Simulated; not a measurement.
# Charge state +1 of K_B in BP (F-43m)

Aim: the structure, spin and electronic states of K_B in BP (F-43m) with charge +1. The model is a cell of 54 host atoms with 1 B taken out and 1 K put in.

Calculated with an electronic-structure code; plane-wave PAW DFT, r2SCAN; relaxation and single points of a defect supercell at fixed charge in a uniform background.

## (1) The structure

The cell holds 54 atoms: 26 B, 27 P and 1 K. Cell: a = 9.623 Å, b = 9.623 Å, c = 9.623 Å, α = 60.0°, β = 60.0°, γ = 60.0°. It derives from BP (space group F-43m). Nearest the centre at fractional (0.667, 0.333, 0.667): K47 at 0.00 Å, P22 at 1.96 Å, P40 at 1.96 Å, P24 at 1.96 Å, P28 at 1.96 Å, B41 at 3.21 Å, B35 at 3.21 Å, B29 at 3.21 Å. The cell carries charge +1.

As a file:

```xyz
54
Lattice="0.0000 6.8046 6.8046 6.8046 0.0000 6.8046 6.8046 6.8046 0.0000" Properties=species:S:1:pos:R:3 pbc="T T T"
B     0.0000    0.0000    0.0000
P     3.4023    3.4023    3.4023
B     2.2682    2.2682    0.0000
P     5.6705    5.6705    3.4023
B     4.5364    4.5364    0.0000
P     7.9386    7.9386    3.4023
B     2.2682    0.0000    2.2682
P     5.6705    3.4023    5.6705
B     4.5364    2.2682    2.2682
P     7.9386    5.6705    5.6705
B     6.8046    4.5364    2.2682
P    10.2068    7.9386    5.6705
B     4.5364    0.0000    4.5364
P     7.9386    3.4023    7.9386
B     6.8046    2.2682    4.5364
P    10.2068    5.6705    7.9386
B     9.0727    4.5364    4.5364
P    12.4750    7.9386    7.9386
B     0.0000    2.2682    2.2682
P     3.4023    5.6705    5.6705
B     2.2682    4.5364    2.2682
P     5.6705    7.9386    5.6705
B     4.5364    6.8046    2.2682
P     7.9386   10.2068    5.6705
B     2.2682    2.2682    4.5364
P     5.6705    5.6705    7.9386
B     4.5364    4.5364    4.5364
P     7.9386    7.9386    7.9386
B     6.8046    6.8046    4.5364
P    10.2068   10.2068    7.9386
B     4.5364    2.2682    6.8046
P     7.9386    5.6705   10.2068
B     6.8046    4.5364    6.8046
P    10.2068    7.9386   10.2068
B     9.0727    6.8046    6.8046
P    12.4750   10.2068   10.2068
B     0.0000    4.5364    4.5364
P     3.4023    7.9386    7.9386
B     2.2682    6.8046    4.5364
P     5.6705   10.2068    7.9386
B     4.5364    9.0727    4.5364
P     7.9386   12.4750    7.9386
B     2.2682    4.5364    6.8046
P     5.6705    7.9386   10.2068
B     4.5364    6.8046    6.8046
P     7.9386   10.2068   10.2068
K     6.8046    9.0727    6.8046
P    10.2068   12.4750   10.2068
B     4.5364    4.5364    9.0727
P     7.9386    7.9386   12.4750
B     6.8046    6.8046    9.0727
P    10.2068   10.2068   12.4750
B     9.0727    9.0727    9.0727
P    12.4750   12.4750   12.4750
```

The host's dielectric constants go in as inputs: 9.31 for the electrons alone, 9.42 with the ions, computed on the host (DFPT, PBEsol, on the r2SCAN cell), and a cell off the functional's own equilibrium shifts the ionic part.

The cell's shortest repeat is 9.6 Å.

The total moment is held at 1 μB.

## (2) Relaxing the atoms, r2SCAN

Each atom starts 0.05 Å or so off its site in a random direction: a symmetric start keeps its symmetry, and would miss off-centre moves and Jahn–Teller distortions. Forces are taken on a 2×2×2 shifted mesh. The cell holds 1 electron fewer than the neutral one, with a uniform background that keeps it neutral on the whole. The electron count is odd, so at least one spin is unpaired; this run locks the moment at 1 μB.

File qp1_M1.relax/input.yaml:

```yaml
crystal:
  lattice:
    - [0.0, 2.26818541, 2.26818541]
    - [2.26818541, 0.0, 2.26818541]
    - [2.26818541, 2.26818541, 0.0]
  atoms:
    - { symbol: B, position: [0.0, 0.0, 0.0] }
    - { symbol: P, position: [0.75, 0.75, 0.75] }
  supercell: [3, 3, 3]
  defects: [{ substitution: { at: 46, symbol: K } }]
total_charge: 1
basis:
  ecutwfc: 500
  xc_grid: 2
hamiltonian:
  xc: r2scan
  pseudopotentials: { kind: paw, paw: { folder: soft_1 } }
kpoints:
  mp_grid: { grid: [2, 2, 2], shift: [0.5, 0.5, 0.5] }
magnetization:
  spin_polarized: true
  initial_magnetization: 1
  spin_locking: { lock_magnetization: hard }
scf:
  occupations: { method: fixed }
  max_iter: 80
output:
  forces: true
  charged_corrections: { epsilon: 9.31, static_epsilon: 9.42 }
relax:
  f_tol: 0.02
  max_steps: 80
  random_displacement: { amplitude: 0.05, seed: 7987 }
checkpoint:
  write: "../qp1_M1.relax.run"
  compress: false
  write_wavefunctions: true
  write_every: 100000
```

Command:

```
$ dft run input.yaml --threads 4 --pin off --max-ram 7536MiB --backend cpu --events-out ev --progress --plain --runs-dir out
```

Numbers of over 12 decimals in the logs are rounded to 6 here.

The program printed:

```text
[... repeated set-up lines and file paths are left out, and long positions are rounded to six places ...]
Warning: This run holds its total moment fixed (magnetization.spin_locking.lock_magnetization: hard) and mixes its density by anderson or broyden (scf.mixing.algorithm, typed or taken by auto). [...]
Engine: dft, aarch64-unknown-linux-gnu
Pseudopotentials: kind: paw
Pseudopotential: B, paw, valence charge 3, recommended cutoff 500 eV (meta_gga), soft_1/B.paw
Pseudopotential: P, paw, valence charge 5, recommended cutoff 500 eV (meta_gga), soft_1/P.paw
Pseudopotential: K, paw, valence charge 9, recommended cutoff 500 eV (meta_gga), soft_1/K.paw
Functional definition: r2SCAN
  parameter k0 = 0.174
  parameter k1 = 0.065
  parameter a1 = 4.9479
  exchange = r2scan_x(k0 = k0, k1 = k1, a1 = a1)
  correlation = r2scan_c
Crystal: 54 atoms, lattice volume = 630.129 Å³
Basis set: ecut = 500 eV, 16049 PW (Γ), exchange–correlation on 144×144×144 points (8 copies of the dense FFT grid, shifted against one another)
Bands: 165, of which v1, the nominal top of the filled ones, is band 111 counted from 1 (110 counted from 0)
Symmetry: 1 space group operations
k-points: 4 of 8 (time reversal used)
Non-local potential: B, projectors of the file, l = 0: 2, l = 1: 2, l = 2: 1
Non-local potential: P, projectors of the file, l = 0: 2, l = 1: 2, l = 2: 1
Non-local potential: K, projectors of the file, l = 0: 3, l = 1: 2, l = 2: 2
PAW form: soft (Blöchl's): semilocal exchange-correlation on the pseudo side does not see the compensation charge
PAW frozen core: B, regenerated for the run's functional (the file was generated under x = pbe(κ = 0.804, μ = 0.219515), c = pbe(β = 0.066725))
PAW frozen core: P, regenerated for the run's functional (the file was generated under x = pbe(κ = 0.804, μ = 0.219515), c = pbe(β = 0.066725))
PAW frozen core: K, regenerated for the run's functional (the file was generated under x = pbe(κ = 0.804, μ = 0.219515), c = pbe(β = 0.066725))
PAW one-centre angular grid: B, 302 points (default); XC on 223 of its mesh's 2233 points in the sphere
PAW one-centre angular grid: P, 302 points (default); XC on 160 Gauss nodes
PAW one-centre angular grid: K, 302 points (default); XC on 160 Gauss nodes
Initial density: superposition of atomic densities (chi_scale 0.1, normalization cell, long waves kept (reshape's long-wave potential 0.09 eV rms))
Starting moments: Σ|m| = 1 μB on 54 of 54 sites
Initial wavefunctions: pseudopotential atomic-orbital guess
Functional: x = r2scan, c = r2scan; τ floored in thin density (d = 2e-4 eV/Å³)
SCF iter   1: F=—  HF=-26135.524402 eV  |F-HF|=—  |Δ(HF+E_count)|=         —  Δρ=4.34e-2 (↑4.34e-2 ↓4.24e-2)  dr2=8.00e1  dr2_τ=1.46e0  dr2_m=6.60e-3  M=1.000 μB ∫|m|=1.000 μB  β_m=1.20  ethr=3.10e-3  ⟨swp⟩=6.0  Hψ=5049  notcnv=0  defer=412
preconditioner: auto → Resta (q_TF=auto, 2.291 Å⁻¹)  ε∞=4.5  [insulator: Δε(μ)=0.045 eV  Ē_g=11.725 eV  n_scr=136 (ndim 8)  ℏωp=21.9 eV  f_vac=0.000  ε∞_Penn≈4.5]
spin=Collinear: Resta preconditioning applied to the charge; magnetization (m = ρ↑ − ρ↓) channel mixes plain (no charge-response kernel on spin).
SCF iter   2: F=—  HF=-26125.977785 eV  |F-HF|=—  |Δ(HF+E_count)|=    9.55e0  Δρ=2.93e-2 (↑2.91e-2 ↓2.93e-2)  dr2=2.21e1  dr2_τ=1.40e-1  dr2_m=3.03e-2  M=1.000 μB ∫|m|=1.073 μB  β_m=1.20  ethr=3.10e-3  ⟨swp⟩=4.4  Hψ=2392  notcnv=0  defer=419  κ⁻¹=1.0e0(r=1)
SCF iter   3: F=—  HF=-26123.864969 eV  |F-HF|=—  |Δ(HF+E_count)|=    2.11e0  Δρ=1.83e-2 (↑1.83e-2 ↓1.83e-2)  dr2=8.18e0  dr2_τ=2.77e-2  dr2_m=6.13e-3  M=1.000 μB ∫|m|=1.193 μB  β_m=1.20  ethr=3.10e-3  ⟨swp⟩=3.4  Hψ=2305  notcnv=0  defer=419  κ⁻¹=8.2e-2(r=2)
SCF iter   4: F=—  HF=-26122.982770 eV  |F-HF|=—  |Δ(HF+E_count)|=   8.82e-1  Δρ=5.95e-3 (↑5.95e-3 ↓5.94e-3)  dr2=8.76e-1  dr2_τ=3.75e-3  dr2_m=4.81e-3  M=1.000 μB ∫|m|=1.720 μB  β_m=1.20  ethr=3.10e-3  ⟨swp⟩=3.8  Hψ=1785  notcnv=0  defer=419  κ⁻¹=6.9e-3(r=3)
SCF iter   5: F=—  HF=-26122.991530 eV  |F-HF|=—  |Δ(HF+E_count)|=   8.76e-3  Δρ=2.93e-3 (↑2.93e-3 ↓2.83e-3)  dr2=2.24e-1  dr2_τ=7.05e-4  dr2_m=9.53e-4  M=1.000 μB ∫|m|=1.946 μB  β_m=1.20  ethr=3.97e-4  ⟨swp⟩=2.9  Hψ=1822  notcnv=0  defer=420  κ⁻¹=2.3e-3(r=4)
SCF iter   6: F=—  HF=-26122.995339 eV  |F-HF|=—  |Δ(HF+E_count)|=   3.81e-3  Δρ=9.75e-4 (↑9.05e-4 ↓9.75e-4)  dr2=2.10e-2  dr2_τ=2.21e-4  dr2_m=6.84e-4  M=1.000 μB ∫|m|=2.073 μB  β_m=1.20  ethr=1.01e-4  ⟨swp⟩=3.0  Hψ=1951  notcnv=0  defer=420  κ⁻¹=2.3e-4(r=5)
SCF iter   7: F=—  HF=-26123.001482 eV  |F-HF|=—  |Δ(HF+E_count)|=   6.14e-3  Δρ=5.48e-4 (↑5.31e-4 ↓5.48e-4)  dr2=5.33e-3  dr2_τ=8.64e-5  dr2_m=7.66e-5  M=1.000 μB ∫|m|=2.043 μB  β_m=1.20  ethr=9.51e-6  ⟨swp⟩=3.9  Hψ=1976  notcnv=0  defer=420  κ⁻¹=7.5e-5(r=6)
SCF iter   8: F=—  HF=-26123.002948 eV  |F-HF|=—  |Δ(HF+E_count)|=   1.47e-3  Δρ=2.65e-4 (↑2.65e-4 ↓2.55e-4)  dr2=8.67e-4  dr2_τ=2.18e-5  dr2_m=2.39e-5  M=1.000 μB ∫|m|=2.024 μB  β_m=1.20  ethr=2.41e-6  ⟨swp⟩=3.0  Hψ=2043  notcnv=0  defer=420  κ⁻¹=1.7e-5(r=7)
SCF iter   9: F=—  HF=-26123.003473 eV  |F-HF|=—  |Δ(HF+E_count)|=   5.25e-4  Δρ=1.51e-4 (↑1.48e-4 ↓1.51e-4)  dr2=3.04e-4  dr2_τ=5.83e-6  dr2_m=4.80e-6  M=1.000 μB ∫|m|=2.032 μB  β_m=1.20  ethr=3.92e-7  ⟨swp⟩=2.6  Hψ=1863  notcnv=0  defer=420  κ⁻¹=2.2e-6(r=8)
SCF iter  10: F=—  HF=-26123.003664 eV  |F-HF|=—  |Δ(HF+E_count)|=   1.91e-4  Δρ=5.53e-5 (↑5.53e-5 ↓5.32e-5)  dr2=3.84e-5  dr2_τ=6.35e-7  dr2_m=8.16e-7  M=1.000 μB ∫|m|=2.041 μB  β_m=1.20  ethr=1.38e-7  ⟨swp⟩=3.0  Hψ=1832  notcnv=0  defer=420  κ⁻¹=1.8e-6(r=8)
SCF iter  11: F=—  HF=-26123.003686 eV  |F-HF|=—  |Δ(HF+E_count)|=   2.24e-5  Δρ=1.74e-5 (↑1.74e-5 ↓1.51e-5)  dr2=4.51e-6  dr2_τ=6.59e-8  dr2_m=3.47e-7  M=1.000 μB ∫|m|=2.041 μB  β_m=1.20  ethr=4.52e-9  ⟨swp⟩=5.0  Hψ=3929  notcnv=0  κ⁻¹=8.8e-7(r=8)
SCF iter  12: F=-26123.003688 eV  HF=-26123.003688 eV  |F-HF|=4.16e-7  |Δ(HF+E_count)|=   1.96e-6  Δρ=6.70e-6 (↑6.70e-6 ↓6.49e-6)  dr2=9.27e-7  dr2_τ=2.53e-8  dr2_m=2.32e-8  M=1.000 μB ∫|m|=2.039 μB  ethr=2.04e-9  ⟨swp⟩=5.0  Hψ=3619  notcnv=0
SCF 1 converged in 12 iterations: F = -26123.003688 eV  dr2 = 9.27e-7
  greatest PAW one-centre occupation: 0.993 electrons in one spin orbital (limit 2), on the K atom at site 46 (counted from 0), in its partial waves of l = 0
relax step   1: F+E_penalty+E_count = -26123.00368801 eV  Δ(F+E_penalty+E_count) = +0.000e0 eV  max|allowed force component| = 8.037e0 eV/Å  Δτ_max = 0.0000 Å  (12 SCF iters, dr2 threshold 1.00e-5 eV, accepted)
[... the SCF cycles and remarks between the steps are left out from here to the last step ...]
[...]
iter 1 solved again at ethr=1.16e-9 eV; its pass at ethr=3.10e-3 eV (dr2=2.57e-6 eV) is discarded
SCF iter   1: F=—  HF=-26137.451308 eV  |F-HF|=—  |Δ(HF+E_count)|=         —  Δρ=1.10e-5 (↑1.10e-5 ↓1.10e-5)  dr2=2.56e-6  dr2_τ=1.83e-8  dr2_m=2.25e-8  M=1.000 μB ∫|m|=1.088 μB  β_m=1.20  ethr=1.16e-9  ⟨swp⟩=1.0  Hψ=3104  notcnv=0  defer=420
SCF iter   2: F=—  HF=-26137.451308 eV  |F-HF|=—  |Δ(HF+E_count)|=   4.15e-7  Δρ=8.16e-6 (↑8.16e-6 ↓8.05e-6)  dr2=1.20e-6  dr2_τ=7.45e-9  dr2_m=5.58e-9  M=1.000 μB ∫|m|=1.088 μB  β_m=1.20  ethr=1.16e-9  ⟨swp⟩=1.5  Hψ=940  notcnv=0  defer=420  κ⁻¹=1.0e0(r=1)
SCF iter   3: F=—  HF=-26137.451309 eV  |F-HF|=—  |Δ(HF+E_count)|=   4.63e-7  Δρ=4.50e-6 (↑4.40e-6 ↓4.50e-6)  dr2=4.23e-7  dr2_τ=2.25e-9  dr2_m=1.32e-9  M=1.000 μB ∫|m|=1.088 μB  β_m=1.20  ethr=5.44e-10  ⟨swp⟩=2.4  Hψ=1388  notcnv=0  defer=420  κ⁻¹=5.5e-2(r=2)
SCF iter   4: F=—  HF=-26137.451309 eV  |F-HF|=—  |Δ(HF+E_count)|=   1.80e-7  Δρ=1.76e-6 (↑1.76e-6 ↓1.62e-6)  dr2=5.83e-8  dr2_τ=1.12e-9  dr2_m=2.93e-9  M=1.000 μB ∫|m|=1.088 μB  β_m=1.20  ethr=4.52e-11  ⟨swp⟩=2.9  Hψ=4073  notcnv=0  κ⁻¹=3.3e-2(r=3)
SCF iter   5: F=—  HF=-26137.451309 eV  |F-HF|=—  |Δ(HF+E_count)|=   3.69e-8  Δρ=7.64e-7 (↑5.95e-7 ↓7.64e-7)  dr2=1.39e-8  dr2_τ=8.80e-11  dr2_m=9.07e-10  M=1.000 μB ∫|m|=1.088 μB  β_m=1.20  ethr=2.64e-11  ⟨swp⟩=4.0  Hψ=3153  notcnv=0  κ⁻¹=4.6e-3(r=4)
SCF iter   6: F=-26137.451309 eV  HF=-26137.451309 eV  |F-HF|=5.93e-10  |Δ(HF+E_count)|=   3.42e-9  Δρ=3.20e-7 (↑3.20e-7 ↓3.20e-7)  dr2=2.94e-9  dr2_τ=1.97e-11  dr2_m=1.87e-11  M=1.000 μB ∫|m|=1.088 μB  ethr=6.28e-12  ⟨swp⟩=3.9  Hψ=3137  notcnv=0
SCF 13 converged in 6 iterations: F = -26137.451309 eV  dr2 = 2.94e-9
relax step  13: F+E_penalty+E_count = -26137.45130876 eV  Δ(F+E_penalty+E_count) = -7.595e-7 eV  max|allowed force component| = 1.536e-2 eV/Å  Δτ_max = 0.0000 Å  (6 SCF iters, accepted)
NSCF: frozen V_eff on 4 k-points
the band table was solved once a step of the walk had ended and its energy, with any forces and stress, was formed, with the checks that follow a solve (7984 applications of the Hamiltonian). They found nothing against the state; [...]
iter 1 solved again at ethr=1.32e-12 eV; its pass at ethr=3.10e-3 eV (dr2=2.93e-9 eV) is discarded
SCF iter   1: F=—  HF=-26137.451309 eV  |F-HF|=—  |Δ(HF+E_count)|=         —  Δρ=3.21e-7 (↑3.21e-7 ↓3.21e-7)  dr2=2.93e-9  dr2_τ=1.98e-11  dr2_m=1.91e-11  M=1.000 μB ∫|m|=1.088 μB  β_m=1.20  ethr=1.32e-12  ⟨swp⟩=2.6  Hψ=4605  notcnv=0
SCF iter   2: F=-26137.451309 eV  HF=-26137.451309 eV  |F-HF|=4.37e-11  |Δ(HF+E_count)|=  1.02e-10  Δρ=2.29e-7 (↑2.28e-7 ↓2.29e-7)  dr2=1.43e-9  dr2_τ=7.59e-12  dr2_m=1.68e-12  M=1.000 μB ∫|m|=1.088 μB  ethr=1.32e-12  ⟨swp⟩=2.0  Hψ=2236  notcnv=0
SCF 14 converged in 2 iterations: F = -26137.451309 eV  dr2 = 1.43e-9
NSCF: frozen V_eff on 4 k-points
the band table was solved once a step of the walk had ended and its energy, with any forces and stress, was formed, with the checks that follow a solve (4885 applications of the Hamiltonian). They found nothing against the state; [...]
SCF converged after 2 iterations
Stability not checked: this state was not tested for a lower state beside it, because the mixer in use, unlike msr1, does not test its closes by its own steps (another_mixer; see scf.mixing.algorithm and scf.lower_state_search)
Magnetization: 1.0000 μB (111.0000 up, 110.0000 down)
Absolute magnetization: 1.0905 μB (∫|ρ↑−ρ↓|, with the PAW one-centre terms)
Spin contamination: 0.0062 ħ² per cell (⟨S²⟩ above its minimum at these occupations)
Per-site moments (μB) at R_I (Å): [(-0.000460398, 0.807828), (0.011437, 0.797594), (0.000357159, 0.808553), [... 51 left out ...]
Free energy (F): -26137.451309 eV
Harris-Foulkes:  -26137.451309 eV  (|F-HF|=4.37e-11)
Internal energy: -26137.451309 eV  (E = F + TS)
E sigma→0 (E₀):  -26137.451309 eV
Fermi energy:    9.897769 (↑ 9.897769, ↓ 9.819502) eV
--- Per-component energies (eV) ---
  E_band       = 481.220866
  E_kinetic    = 3476.993122
  E_local      = -2074.407438  (includes V_loc(G=0)·N_el)
  E_nonlocal   = 1057.087032
  E_hartree    = 632.917585
  E_xc         = -2841.258555
  E_vxc        = -3086.124861  (∫ρ·V_xc dr)
  E_paw        = -18141.519246  (= ΣΔE_a)
  E_vpaw       = -300.515655  (= ΣTr[D̂ρ^β])
  E_aug_tail   = 0.000005  (compensation charges beyond the density's cutoff)
  E_vtau       = 142.353385  (kinetic-family band-sum trace: ∫τ·v_τ [+ j·A + Jᵃ·Aᵃ] dr)
  E_ewald      = -8244.135390
  E_core_change = -3.128424  (= ΣΔE_core)
  E_smearing   = -0.000000  (= −TS)
  E_closure    = -0.000000  (closes the sum)
  E_deformation_potential = 16.662801  (in the stress; not in F)
  Σ components = -26137.451309   (vs F -26137.451309, Δ=0.00e0)
--- Forces (eV/Å), atoms counted from 1 ---
  atom   1  B      0.00062298     0.00097185     0.00034917
  atom   2  P     -0.01538655     0.00516824     0.00925963
  [... 19 atoms left out ...]
  atom  22  P      0.00077576    -0.00012597     0.00403055
  [... 1 atom left out ...]
  atom  24  P      0.00054975     0.00303729    -0.00580774
  atom  25  B     -0.00875987    -0.00152850     0.00544581
  [... 2 atoms left out ...]
  atom  28  P     -0.00510725    -0.00148317     0.00788166
  atom  29  B      0.00421060     0.00245136     0.00259715
  [... 5 atoms left out ...]
  atom  35  B     -0.00423541     0.00370401    -0.00522932
  [... 4 atoms left out ...]
  atom  40  P      0.01406373    -0.00175842    -0.00735367
  atom  41  B      0.00054821     0.00141232    -0.00100182
  [... 3 atoms left out ...]
  atom  45  B     -0.00227179    -0.00328815    -0.00247863
  [... 1 atom left out ...]
  atom  47  K     -0.00500812     0.00081755     0.00114301
  [... 7 atoms left out ...]
  max |Σ_I F_I| component: 3.09e-3 eV/Å
--- Charged-cell corrections in eV (Makov–Payne, q = +1.000 e, ε = 9.420) ---
  F (periodic)     = -26137.451309  (uncorrected; the corrections below are reported, never added to it)
  E_corr1          = +0.257494  (monopole, q²α_M/2εL)
  F Makov-Payne    = -26137.193815  (F + E_corr1; no measured alignment; for a localised charge, not one spread in a band: unchecked)
  no potential alignment in this run, which stands beside a crystal: run the host's input off dft write-host-input, and read the two finished runs by dft place-levels (neither reads a slab, a wire or a sheet, whose cell leaves a vacuum)
--- Band table (eV; the first three rows and the last of 8) ---
  k-point 0 ↑: bands = ["-21.6087", "-6.9157", "-6.0986", "-5.8384", [... 157 left out ...] "15.7320", "16.2581", "16.3225", "16.4394"]
  k-point 1 ↑: bands = ["-21.6087", "-6.6890", "-6.2966", "-5.9958", [... 157 left out ...] "15.8172", "15.8666", "15.9374", "15.9579"]
  [... further k-points left out ...]
--- Relaxed structure (13 steps of the walk, 13 accepted, 0 SCFs on fresh bases) ---
  F+E_penalty+E_count = -26137.45130876 eV   max|allowed force component| = 1.536e-2 eV/Å
  atoms:
    - { symbol: B, position: [0.002007, 4.737381831423763e-5, -0.000689] }
    - { symbol: P, position: [0.245346, 0.251577, 0.252859] }
    [... 19 atoms left out ...]
    - { symbol: P, position: [0.559194, 0.213703, 0.546209] }
    [... 1 atom left out ...]
    - { symbol: P, position: [0.565948, 0.220529, 0.995700] }
    - { symbol: B, position: [0.331713, 0.331601, 0.005638] }
    [... 2 atoms left out ...]
    - { symbol: P, position: [0.566258, 0.662534, 0.553148] }
    - { symbol: B, position: [0.328844, 0.331447, 0.663913] }
    [... 5 atoms left out ...]
    - { symbol: B, position: [0.331911, 0.673133, 0.663937] }
    [... 4 atoms left out ...]
    - { symbol: P, position: [0.933930, 0.245013, 0.577344] }
    - { symbol: B, position: [0.673449, -0.007353, 0.668720] }
    [... 3 atoms left out ...]
    - { symbol: B, position: [0.673310, 0.336290, 0.325062] }
    [... 1 atom left out ...]
    - { symbol: K, position: [0.588595, 0.353024, 0.686197] }
    [... 7 atoms left out ...]
```

Elapsed: 13 min, on 4 threads of Arm Neoverse V1, shared host; peak memory 3.6 GiB.

Step by step:

```
step  energy less that of the first step (eV)  largest force component (eV/Å)
   1                                   0.0000                          8.0371
   2                                  -8.2845                          4.9018
   3                                 -12.5342                          2.2880
   4                                 -14.0944                          0.7970
   5                                 -14.3138                          0.1242
   6                                 -14.3328                          0.1473
   7                                 -14.3823                          0.2069
   8                                 -14.4050                          0.3163
   9                                 -14.4288                          0.2310
  10                                 -14.4404                          0.2015
  11                                 -14.4419                          0.1856
  12                                 -14.4476                          0.0154
  13                                 -14.4476                          0.0154
```

The atoms that moved most (Å, from the sites as typed, ahead of the random displacement, the mean shift of all atoms taken out):

| atom | dx | dy | dz | length |
| --- | --- | --- | --- | --- |
| P22 | -0.501 | -0.411 | -0.412 | 0.768 |
| P24 | 0.336 | 0.426 | -0.319 | 0.629 |
| P28 | 0.332 | -0.315 | 0.422 | 0.623 |
| K47 | 0.266 | -0.392 | -0.398 | 0.619 |
| P40 | -0.076 | 0.083 | 0.083 | 0.140 |
| B41 | -0.037 | 0.066 | -0.005 | 0.076 |
| B43 | 0.008 | 0.035 | 0.066 | 0.075 |
| B45 | -0.037 | -0.005 | 0.065 | 0.075 |

The largest force component ends at 0.0154 eV/Å, within the tolerance of 0.02 eV/Å. The energy fell by 14.45 eV, counted from the randomly displaced start.

Neighbours of K47 at the end:

```csv
atom,distance (Å)
P22,2.502
P24,2.525
P28,2.526
P40,2.716
B29,2.727
B25,2.807
B35,2.810
P6,3.186
P10,3.190
B41,3.215
B45,3.219
```

(Part 1 of 2 ends here.)

[Logs are printed without paths, hosts, clocks, repeated set-up lines and the standing remarks that a program may print on its own settings, such as how far it seeks lower states.]

[Hosts, paths, dates, database ids (printed as entryN), source tags and the programs' standing remarks are cut or masked in the printed files.]

[A defect's name tells the site on which it was built; relaxed atoms can leave that site.]

[For some hosts the program warned that the k-mesh of the response run may be too coarse for force constants and the static dielectric constant; such warnings are not shown here.]
